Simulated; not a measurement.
# The (111) face of fcc Al (6-atom slab): surface electronic structure, part 2 of 2

Aim: the bands that angle-resolved photoemission would see on the (111) face of fcc Al (6-atom slab), and the vacuum level.

Measurements to set the runs against:
- Work function, clean Al(111): 4.24 eV (quoted literature experimental value). Quoted in “Microstructure, Corrosion and Mechanical Properties of TiC Particles/Al-5Mg Composite Fillers for Tungsten Arc Welding of 5083 Aluminum Alloy”, 2019, pmc:6766326.

DFT, PBEsol, plane-wave PAW, scalar-relativistic; PAW set soft_1.

So far, work function, upper face (eV): step 2 (relaxation) 4.21.

### Step 3. Bands by layer (continued)

Peaks of A(k,E) at the labelled points: for each region the eleven nearest the zero at most, each over 6 % of that point's highest, and the highest may be left out; weight and spread sum the levels within three half widths or 0.3 eV, so near peaks share levels. Peaks of the spectral function, the first 40 of 72 rows:

| point | weight on | E (eV) | A (1/eV) | weight near the peak | rms spread of levels (eV) |
| --- | --- | --- | --- | --- | --- |
| K | total | -3.18 | 18.95 | 3 | 0.006 |
| K | total | -2.76 | 13.87 | 3 | 0.058 |
| K | total | -2.64 | 8.534 | 3 | 0.058 |
| K | total | -2.04 | 7.147 | 3 | 0.1 |
| K | total | -1.84 | 13.21 | 3 | 0.1 |
| K | total | -1.38 | 6.659 | 1 | 0 |
| K | total | -0.68 | 12.72 | 2 | 0 |
| K | total | 0.8 | 12.9 | 3 | 0.136 |
| K | total | 1.08 | 6.702 | 3 | 0.136 |
| K | top | -3.18 | 4.095 | 0.637 | 0.006 |
| K | top | -2.76 | 5.723 | 1.23 | 0.057 |
| K | top | -2.64 | 3.372 | 1.23 | 0.057 |
| K | top | -2.04 | 2.804 | 0.991 | 0.104 |
| K | top | -1.84 | 3.919 | 0.991 | 0.104 |
| K | top | -1.38 | 1.946 | 0.29 | 0 |
| K | top | -0.68 | 4.813 | 0.758 | 0 |
| K | top | 0.8 | 4.781 | 1.065 | 0.133 |
| K | top | 1.08 | 2.182 | 1.065 | 0.133 |
| K | middle | -3.18 | 10.75 | 1.724 | 0.007 |
| K | middle | -2.76 | 2.419 | 0.538 | 0.06 |
| K | middle | -2.64 | 1.785 | 0.538 | 0.06 |
| K | middle | -2.04 | 1.54 | 1.017 | 0.082 |
| K | middle | -1.84 | 5.375 | 1.017 | 0.082 |
| K | middle | -1.38 | 2.764 | 0.419 | 0 |
| K | middle | -0.68 | 3.084 | 0.483 | 0 |
| K | middle | 0.8 | 3.338 | 0.868 | 0.142 |
| K | middle | 1.08 | 2.335 | 0.868 | 0.142 |
| Γ | total | -7.08 | 6.229 | 1 | 0 |
| Γ | total | -5.36 | 6.17 | 1 | 0 |
| Γ | total | -3.66 | 6.242 | 1 | 0 |
| Γ | total | -1.52 | 6.254 | 1 | 0 |
| Γ | total | 0.58 | 6.377 | 1 | 0 |
| Γ | top | -7.08 | 2.307 | 0.37 | 0 |
| Γ | top | -5.36 | 2.164 | 0.351 | 0 |
| Γ | top | -3.66 | 2.231 | 0.357 | 0 |
| Γ | top | -1.52 | 2.33 | 0.373 | 0 |
| Γ | top | 0.58 | 2.346 | 0.368 | 0 |
| Γ | middle | -7.08 | 1.613 | 0.259 | 0 |
| Γ | middle | -5.36 | 1.841 | 0.298 | 0 |
| Γ | middle | -3.66 | 1.775 | 0.284 | 0 |

The DOS has structure finer than the step of the table below, so its rows give means over 0.5 eV, whole bins alone (the curve runs from -12.8 to 2.02 eV). Peaks (eV: height): total -4.97: 2.44, -3.08: 2.77, -1.38: 2.65, -0.57: 3.60, -0.07: 2.94, 1.02: 3.16, 1.73: 3.17; Al 3p -4.97: 1.59, -3.08: 2.05, -1.98: 1.86, -1.38: 1.79, -0.57: 2.32, -0.07: 1.97, 1.73: 2.11; Al 3s -5.08: 0.854, -4.38: 0.780, -3.88: 0.730, -1.07: 0.832, -0.57: 1.12, -0.07: 0.826, 1.02: 0.954.

Table of DOS by E, zero at the Fermi level; means over each step; values in states/eV/cell:

| E (eV) | total | Al 3p | Al 3s |
| --- | --- | --- | --- |
| -12.0 | 0 | 0 | 0 |
| -11.5 | 2.4e-4 | 3.3e-5 | 2.1e-4 |
| -11.0 | 0.126 | 0.0273 | 0.0988 |
| -10.5 | 0.428 | 0.165 | 0.263 |
| -10.0 | 0.605 | 0.306 | 0.298 |
| -9.5 | 0.813 | 0.464 | 0.348 |
| -9.0 | 0.938 | 0.578 | 0.359 |
| -8.5 | 1.05 | 0.662 | 0.384 |
| -8.0 | 1.21 | 0.779 | 0.424 |
| -7.5 | 1.32 | 0.876 | 0.438 |
| -7.0 | 1.42 | 0.925 | 0.487 |
| -6.5 | 1.54 | 1.01 | 0.519 |
| -6.0 | 1.60 | 1.07 | 0.521 |
| -5.5 | 1.51 | 0.991 | 0.509 |
| -5.0 | 2.13 | 1.36 | 0.747 |
| -4.5 | 1.73 | 1.13 | 0.589 |
| -4.0 | 2.08 | 1.41 | 0.652 |
| -3.5 | 1.98 | 1.37 | 0.581 |
| -3.0 | 2.49 | 1.84 | 0.616 |
| -2.5 | 2.11 | 1.57 | 0.509 |
| -2.0 | 2.26 | 1.72 | 0.499 |
| -1.5 | 2.31 | 1.57 | 0.680 |
| -1.0 | 2.15 | 1.38 | 0.697 |
| -0.5 | 2.84 | 1.86 | 0.860 |
| 0.0 | 2.64 | 1.79 | 0.715 |
| 0.5 | 2.31 | 1.50 | 0.679 |
| 1.0 | 3.02 | 1.91 | 0.900 |
| 1.5 | 2.96 | 1.92 | 0.806 |

Sums over each group's atoms; a table of it gives point samples, which can step over narrow peaks. DOS of the group against E, zero at the Fermi level; 7 of 10 lines; values in states/eV:

| E (eV) | other layers: Al 3p | layer 2: Al 3p | layer 3: Al 3p | middle: Al 3p | layer 1: Al 3p | other layers: Al 3s | layer 1: Al 3s |
| --- | --- | --- | --- | --- | --- | --- | --- |
| -12 | 0 | 0 | 0 | 0 | 0 | 0 | 0 |
| -11 | 0.00789 | 0.00447 | 0.00368 | 0.00368 | 0.00341 | 0.0221 | 0.00501 |
| -10 | 0.0864 | 0.0532 | 0.0757 | 0.0757 | 0.0333 | 0.102 | 0.0297 |
| -9 | 0.190 | 0.125 | 0.119 | 0.119 | 0.0655 | 0.128 | 0.0547 |
| -8 | 0.241 | 0.159 | 0.129 | 0.129 | 0.0815 | 0.131 | 0.0793 |
| -7 | 0.304 | 0.179 | 0.168 | 0.168 | 0.126 | 0.181 | 0.106 |
| -6 | 0.356 | 0.194 | 0.186 | 0.186 | 0.162 | 0.192 | 0.107 |
| -5 | 0.490 | 0.246 | 0.241 | 0.241 | 0.243 | 0.278 | 0.155 |
| -4 | 0.494 | 0.243 | 0.235 | 0.235 | 0.251 | 0.230 | 0.125 |
| -3 | 0.593 | 0.286 | 0.322 | 0.322 | 0.307 | 0.200 | 0.112 |
| -2 | 0.603 | 0.273 | 0.295 | 0.295 | 0.330 | 0.166 | 0.0879 |
| -1 | 0.469 | 0.208 | 0.197 | 0.197 | 0.261 | 0.232 | 0.132 |
| 0 | 0.629 | 0.296 | 0.274 | 0.274 | 0.334 | 0.247 | 0.126 |
| 1 | 0.666 | 0.284 | 0.295 | 0.295 | 0.382 | 0.322 | 0.171 |

This run's widths, added to any smearing of the DOS itself: Gaussian 0.2 eV, Lorentzian 0.1 eV plus 0.03 an eV of depth. Table of intensity by binding energy, zero at the Fermi level; values in % of the maximum within 13 eV:

| binding energy (eV) | 21.2 eV | 60 eV | 1486.7 eV | 5414.7 eV | 9251.7 eV |
| --- | --- | --- | --- | --- | --- |
| -1.0 | 1.67 | 1.68 | 1.63 | 1.61 | 1.61 |
| -0.5 | 3.41 | 3.44 | 3.32 | 3.28 | 3.27 |
| 0.0 | 46.8 | 47.7 | 45.0 | 44.2 | 44.0 |
| 0.5 | 97.6 | 97.8 | 97.1 | 96.8 | 96.8 |
| 1.0 | 76.3 | 76.1 | 76.9 | 77.2 | 77.3 |
| 1.5 | 77.5 | 77.9 | 75.5 | 74.5 | 74.3 |
| 2.0 | 71.7 | 76.2 | 63.0 | 59.0 | 58.2 |
| 2.5 | 68.5 | 71.3 | 62.1 | 59.2 | 58.6 |
| 3.0 | 78.7 | 81.2 | 72.2 | 69.2 | 68.6 |
| 3.5 | 69.3 | 70.0 | 67.1 | 66.1 | 65.9 |
| 4.0 | 71.7 | 71.2 | 71.3 | 71.0 | 71.0 |
| 4.5 | 63.3 | 61.4 | 64.9 | 65.5 | 65.6 |
| 5.0 | 72.5 | 70.1 | 74.9 | 76.0 | 76.2 |
| 5.5 | 56.0 | 53.8 | 57.4 | 57.9 | 58.0 |
| 6.0 | 56.1 | 54.5 | 56.8 | 57.1 | 57.1 |
| 6.5 | 54.2 | 51.9 | 55.5 | 56.0 | 56.1 |
| 7.0 | 50.1 | 48.0 | 51.6 | 52.2 | 52.3 |
| 7.5 | 45.5 | 43.3 | 46.7 | 47.1 | 47.2 |
| 8.0 | 42.3 | 39.8 | 44.2 | 44.9 | 45.1 |
| 8.5 | 38.0 | 35.3 | 40.4 | 41.4 | 41.6 |
| 9.0 | 34.2 | 30.9 | 37.1 | 38.4 | 38.6 |
| 9.5 | 30.1 | 26.4 | 34.0 | 35.7 | 36.0 |
| 10.0 | 24.0 | 20.1 | 28.5 | 30.5 | 30.9 |
| 10.5 | 17.8 | 14.0 | 22.5 | 24.6 | 25.0 |
| 11.0 | 8.18 | 6.20 | 10.7 | 11.9 | 12.1 |
| 11.5 | - | 2.15 | 3.22 | 3.48 | 3.53 |
| 12.0 | - | 1.24 | 1.70 | 1.81 | 1.83 |
| 12.5 | - | 0.874 | 1.14 | 1.20 | 1.21 |

Maxima picked by a test of local sharpness, so broad peaks and shoulders can be missing; peaks within 0.45 eV of a curve's cut are left out. Valence peaks, by row, the first 40 of 43 rows:

| photon energy (eV) | binding energy (eV) | height (% of the maximum within 13 eV) | main shell | its share (%) |
| --- | --- | --- | --- | --- |
| 21.2 | 8.15 | 43.4 | Al 3s | 58.7 |
| 21.2 | 5.8 | 57.04 | Al 3s | 55.68 |
| 21.2 | 5 | 72.98 | Al 3s | 57.61 |
| 21.2 | 3.95 | 72.4 | Al 3s | 53.72 |
| 21.2 | 3 | 78.87 | Al 3p | 53.26 |
| 21.2 | 2 | 71.95 | Al 3p | 56.88 |
| 21.2 | 1.25 | 84.68 | Al 3s | 53.54 |
| 21.2 | 0.55 | 100 | Al 3s | 54.38 |
| 60 | 8.15 | 40.58 | Al 3p | 55.86 |
| 60 | 5.85 | 55.61 | Al 3p | 59.12 |
| 60 | 5 | 70.67 | Al 3p | 57.72 |
| 60 | 3.9 | 71.92 | Al 3p | 61.9 |
| 60 | 3 | 81.4 | Al 3p | 68.34 |
| 60 | 2.8 | 81.17 | Al 3p | 69.68 |
| 60 | 2 | 76.45 | Al 3p | 71.55 |
| 60 | 1.25 | 85.3 | Al 3p | 62.24 |
| 60 | 0.55 | 100 | Al 3p | 61.74 |
| 1487 | 8.2 | 45.6 | Al 3s | 83.94 |
| 1487 | 6.75 | 55.76 | Al 3s | 82.97 |
| 1487 | 6.5 | 55.53 | Al 3s | 82.71 |
| 1487 | 5.8 | 57.75 | Al 3s | 82.14 |
| 1487 | 5 | 75.48 | Al 3s | 83.33 |
| 1487 | 4.3 | 70.3 | Al 3s | 82.05 |
| 1487 | 3.95 | 71.88 | Al 3s | 81.06 |
| 1487 | 3 | 72.43 | Al 3s | 76.43 |
| 1487 | 1.2 | 83.89 | Al 3s | 81.2 |
| 1487 | 0.55 | 100 | Al 3s | 81.55 |
| 5415 | 8.2 | 46.5 | Al 3s | 94.73 |
| 5415 | 6.75 | 56.35 | Al 3s | 94.36 |
| 5415 | 5 | 76.54 | Al 3s | 94.51 |
| 5415 | 4.3 | 70.6 | Al 3s | 94.03 |
| 5415 | 3.95 | 71.58 | Al 3s | 93.65 |
| 5415 | 3 | 69.43 | Al 3s | 91.79 |
| 5415 | 1.2 | 83.6 | Al 3s | 93.71 |
| 5415 | 0.55 | 100 | Al 3s | 93.84 |
| 9252 | 8.2 | 46.67 | Al 3s | 96.79 |
| 9252 | 6.75 | 56.47 | Al 3s | 96.56 |
| 9252 | 5 | 76.74 | Al 3s | 96.65 |
| 9252 | 4.3 | 70.66 | Al 3s | 96.35 |
| 9252 | 3.95 | 71.52 | Al 3s | 96.11 |

The planar mean, electrostatic potential oscillates, so the rows of the table below give means over windows of 1.21 Å about each position, cut where the curve ends. Its maxima inside the range that stand out by 2 % of the span (Å: eV): 7.0: -5.48, 8.3: -0.468, 9.4: -5.53, 10.6: -0.689, 11.7: -5.51, 12.8: -0.396, 14.0: -5.51, 15.1: -0.689, 16.3: -5.53, 17.4: -0.468, 18.7: -5.48. Its minima: 6.7: -6.11, 7.4: -6.15, 9.0: -6.14, 9.7: -6.16, 11.3: -6.15, 12.0: -6.15, 13.7: -6.15, 14.4: -6.15, 16.0: -6.16, 16.7: -6.14, 18.3: -6.15, 19.0: -6.11.

From the Fermi level. Planar mean, electrostatic potential against z; means over each step:

| z (Å) | planar mean, electrostatic potential (eV) |
| --- | --- |
| 0.60 | 4.14 |
| 1.81 | 4.14 |
| 3.02 | 4.13 |
| 4.23 | 4.08 |
| 5.45 | 2.80 |
| 6.65 | -4.57 |
| 7.87 | -3.17 |
| 9.07 | -5.12 |
| 10.29 | -3.06 |
| 11.50 | -5.56 |
| 12.71 | -2.53 |
| 13.91 | -5.70 |
| 15.12 | -2.75 |
| 16.34 | -5.77 |
| 17.54 | -2.50 |
| 18.75 | -5.58 |
| 19.96 | 1.53 |
| 21.18 | 4.01 |
| 22.39 | 4.13 |
| 23.59 | 4.14 |
| 24.80 | 4.14 |

The intensity has structure finer than the step of the table below, so its rows give means over 0.5 eV, whole bins alone (the curve runs from -12.8 to 1.43 eV). Peaks (eV: height): Al K-beta -2.88: 100.0; Al K-beta, E along x -2.88: 101, -0.47: 88.9; Al K-beta, E along y -2.88: 101, -0.47: 88.9; Al K-beta, E along z -1.18: 111; Al L2,3 -4.97: 71.9, -1.18: 77.5, -0.57: 98.4.

Shapes are the site's partial DOS without matrix elements, which overweights lines from ligand s bands. Table of intensity by emission energy less the core level's binding energy, zero at the Fermi level; means over each step; values in % of the unpolarised maximum:

| emission energy less the core level's binding energy (eV) | Al K-beta | Al K-beta, E along x | Al K-beta, E along y | Al K-beta, E along z | Al L2,3 |
| --- | --- | --- | --- | --- | --- |
| -12.5 | 1.80 | 1.84 | 1.84 | 1.70 | 0.799 |
| -12.0 | 2.38 | 2.44 | 2.44 | 2.27 | 1.25 |
| -11.5 | 3.54 | 3.60 | 3.60 | 3.41 | 2.71 |
| -11.0 | 6.41 | 6.50 | 6.50 | 6.24 | 10.9 |
| -10.5 | 12.2 | 12.4 | 12.4 | 11.8 | 23.1 |
| -10.0 | 19.3 | 19.9 | 19.9 | 18.1 | 28.2 |
| -9.5 | 26.6 | 27.2 | 27.2 | 25.4 | 32.2 |
| -9.0 | 33.2 | 34.2 | 34.2 | 31.3 | 34.5 |
| -8.5 | 39.5 | 40.4 | 40.4 | 37.9 | 37.8 |
| -8.0 | 45.2 | 46.3 | 46.3 | 42.9 | 40.9 |
| -7.5 | 49.5 | 51.9 | 51.9 | 44.7 | 41.9 |
| -7.0 | 54.5 | 56.4 | 56.4 | 50.7 | 46.9 |
| -6.5 | 59.1 | 61.5 | 61.5 | 54.4 | 50.4 |
| -6.0 | 62.2 | 66.1 | 66.1 | 54.4 | 51.0 |
| -5.5 | 64.8 | 69.8 | 69.8 | 54.9 | 52.7 |
| -5.0 | 71.2 | 76.8 | 76.8 | 60.0 | 67.0 |
| -4.5 | 73.2 | 79.9 | 79.9 | 59.8 | 59.4 |
| -4.0 | 80.9 | 88.1 | 88.1 | 66.5 | 63.4 |
| -3.5 | 86.8 | 88.4 | 88.4 | 83.4 | 58.5 |
| -3.0 | 98.0 | 99.1 | 99.1 | 95.6 | 60.0 |
| -2.5 | 95.2 | 95.9 | 95.9 | 93.8 | 51.5 |
| -2.0 | 95.1 | 95.8 | 95.8 | 93.6 | 50.0 |
| -1.5 | 92.8 | 88.2 | 88.2 | 102 | 66.5 |
| -1.0 | 87.9 | 78.0 | 78.0 | 107 | 70.5 |
| -0.5 | 90.4 | 85.0 | 85.0 | 99.8 | 83.6 |
| 0.0 | 55.1 | 50.2 | 50.2 | 60.2 | 37.7 |
| 0.5 | 15.1 | 13.8 | 13.8 | 16.3 | 0.787 |
| 1.0 | 6.78 | 6.39 | 6.39 | 7.25 | 0.465 |

Window up to 2.0 eV. Shell moments, by row:

| element | shell | occupied states an atom | centre of occupied part (eV) | rms width of occupied part (eV) | centre up to the window's top (eV) | rms width up to the window's top (eV) |
| --- | --- | --- | --- | --- | --- | --- |
| Al | 3s | 0.9541 | -4.658 | 3.002 | -3.398 | 3.568 |
| Al | 3p | 2 | -4.082 | 2.726 | -2.834 | 3.263 |

Broadened DOS, unweighted empty DOS against E, zero at the Fermi level; read off at these points:

| E (eV) | broadened DOS, unweighted empty DOS (states/eV/cell) |
| --- | --- |
| -0.925 | 2.2e-5 |
| -0.825 | 1.6e-4 |
| -0.725 | 9.8e-4 |
| -0.625 | 0.00481 |
| -0.425 | 0.0628 |
| -0.325 | 0.170 |
| -0.225 | 0.381 |
| -0.125 | 0.717 |
| -0.025 | 1.15 |
| 0.075 | 1.59 |
| 0.175 | 1.94 |
| 0.375 | 2.26 |
| 0.475 | 2.33 |
| 0.575 | 2.41 |
| 0.675 | 2.55 |
| 0.775 | 2.71 |
| 0.875 | 2.85 |
| 0.975 | 2.95 |
| 1.175 | 3.00 |
| 1.275 | 2.99 |
| 1.375 | 2.97 |
| 1.475 | 2.95 |

Recipe: projected DOS times atomic cross section and asymmetry factor (unpolarised light, 60° from the beam), occupied states only, Fermi edge at 20 K, a Lorentzian width of 0.1 eV growing by 0.03 eV per eV of binding energy, and a resolution of 0.2 eV. Each atom is damped by exp[−depth/(λ cos θ)], θ = 0° from the normal, λ from the universal curve. Curves are cut 10 eV under the photon energy, above any shell that the free atom's threshold puts out of reach, or at the lower edge of the window: 11.2 eV at 21.2 eV, 12.8 eV at 60 eV, 12.8 eV at 1486.7 eV, 12.8 eV at 5414.7 eV and 12.8 eV at 9251.7 eV. Matrix elements of the solid and inelastic losses aren't modelled, nor non-dipole terms, which matter above 3 keV.

Share of each shell in the spectrum's area (%), by photon energy:

| shell | 21.2 eV | 60 eV | 1486.7 eV | 5414.7 eV | 9251.7 eV |
| --- | --- | --- | --- | --- | --- |
| Al 3s | 54.6 | 39.1 | 81.6 | 93.9 | 96.2 |
| Al 3p | 45.4 | 60.9 | 18.4 | 6.1 | 3.8 |

Regions along c: top from 15.2 to 22.6 Å, middle from 10.5 to 15.2 Å.

States with weight above 0.08 nearest the zero at K of the zone, within the window kept, -8.0 to 2.1 eV (levels that the program groups as degenerate share a row):

| E (eV) | weight, total | weight, top | weight, middle |
| --- | --- | --- | --- |
| -3.19 | 1.00 | 0.17 | 0.67 |
| -3.18 | 2.00 | 0.47 | 1.06 |
| -2.76 | 2.00 | 0.84 | 0.33 |
| -2.63 | 1.00 | 0.39 | 0.21 |
| -2.05 | 1.00 | 0.41 | 0.19 |
| -1.84 | 2.00 | 0.59 | 0.83 |
| -1.38 | 1.00 | 0.29 | 0.42 |
| -0.68 | 2.00 | 0.76 | 0.48 |
| 0.80 | 2.00 | 0.74 | 0.51 |
| 1.09 | 1.00 | 0.32 | 0.35 |

States with weight above 0.08 nearest the zero at Γ of the zone, within the window kept, -8.0 to 2.1 eV (levels that the program groups as degenerate share a row):

| E (eV) | weight, total | weight, top | weight, middle |
| --- | --- | --- | --- |
| -7.07 | 1.00 | 0.37 | 0.26 |
| -5.35 | 1.00 | 0.35 | 0.30 |
| -3.65 | 1.00 | 0.36 | 0.28 |
| -1.53 | 1.00 | 0.37 | 0.25 |
| 0.58 | 1.00 | 0.37 | 0.26 |

States with weight above 0.08 nearest the zero at M of the zone, within the window kept, -8.0 to 2.1 eV (levels that the program groups as degenerate share a row):

| E (eV) | weight, total | weight, top | weight, middle |
| --- | --- | --- | --- |
| -3.83 | 1.00 | 0.37 | 0.26 |
| -3.71 | 1.00 | 0.30 | 0.40 |
| -2.99 | 1.00 | 0.32 | 0.36 |
| -2.48 | 1.00 | 0.35 | 0.30 |
| -1.33 | 1.00 | 0.38 | 0.23 |
| -1.05 | 1.00 | 0.35 | 0.31 |
| 0.45 | 1.00 | 0.33 | 0.34 |
| 0.50 | 1.00 | 0.38 | 0.24 |
| 1.98 | 1.00 | 0.36 | 0.27 |
| 1.98 | 1.00 | 0.36 | 0.29 |

The largest force component on a free atom is 0.053 eV/Å, a little over the usual target of 0.03 eV/Å. The work function differs by 0.07 eV from that of the relaxation's coarser mesh, a measure of the mesh error. At the Fermi level the DOS is 2.81 states/eV a cell, and on the broadened curves Al 3p holds 67 % of the total there.

### Step 4. Summary of results

```json
{
  "work function": "4.14 eV"
}
```

**Reading.** The Fermi level of the (111) face of fcc Al (6-atom slab) lies 4.14 eV below the vacuum. No level with weight over 0.3 between −3.0 and 2.1 eV at the labelled points has over 36 % of its weight in the top region and under 6 % in the middle, the test used here for a surface state; levels near these limits can still be surface states of a thicker slab. At 21.2 eV the valence spectrum has its highest listed peaks within 10.8 eV at 0.6 eV (Al 3s), 1.2 eV (Al 3s), 3.0 eV (Al 3p), 4.0 eV (Al 3s) and 5.0 eV (Al 3s). At 1486.7 eV the valence spectrum has its highest listed peaks within 12.4 eV at 0.6 eV (Al 3s), 1.2 eV (Al 3s), 3.0 eV (Al 3s), 4.0 eV (Al 3s) and 5.0 eV (Al 3s). The shell named is the one with most of the intensity, cross sections included, not always the one with most states there. In the main run, from 1486.7 eV towards hard X-rays the Al 3s share grows by 15 points, as its cross section falls more slowly with photon energy than those of the shells it gains on. Against experiment, the work function is 4.14 eV here and 4.24 eV measured (quoted in “Microstructure, Corrosion and Mechanical Properties of TiC Particles/Al-5Mg Composite Fillers for Tungsten Arc Welding of 5083 Aluminum Alloy”, 2019, pmc:6766326), 0.10 eV lower in the calculation. Small or evenly spaced maxima in the DOS and spectra can be ripples of the k-mesh or the slab's few quantum-well levels. The slab's own atoms span 11.6 Å, so bulk bands appear as a few quantum-well levels, and states of the two faces can mix.

Run times and hardware (PBEsol, Al, 6 atoms, cutoff 420 eV), all on 4 threads of Arm Neoverse V2, shared host:

| run | k-mesh | wall time |
| --- | --- | --- |
| relaxation of atoms | 12×12×1 | 3 s |
| SCF, states at listed k-points and DOS | 18×18×1 | 3.7 s |

[Logs are printed without paths, hosts, clocks, repeated set-up lines and the standing remarks that a program may print on its own settings, such as how far it seeks lower states.]

[Hosts, paths, dates, database ids (printed as entryN), source tags and the programs' standing remarks are cut or masked in the printed files.]

[Maps of the electrostatic potential energy from the program leave out the sawtooth potential of an applied field or a dipole correction, so their vacuum need not be flat; work functions include it.]
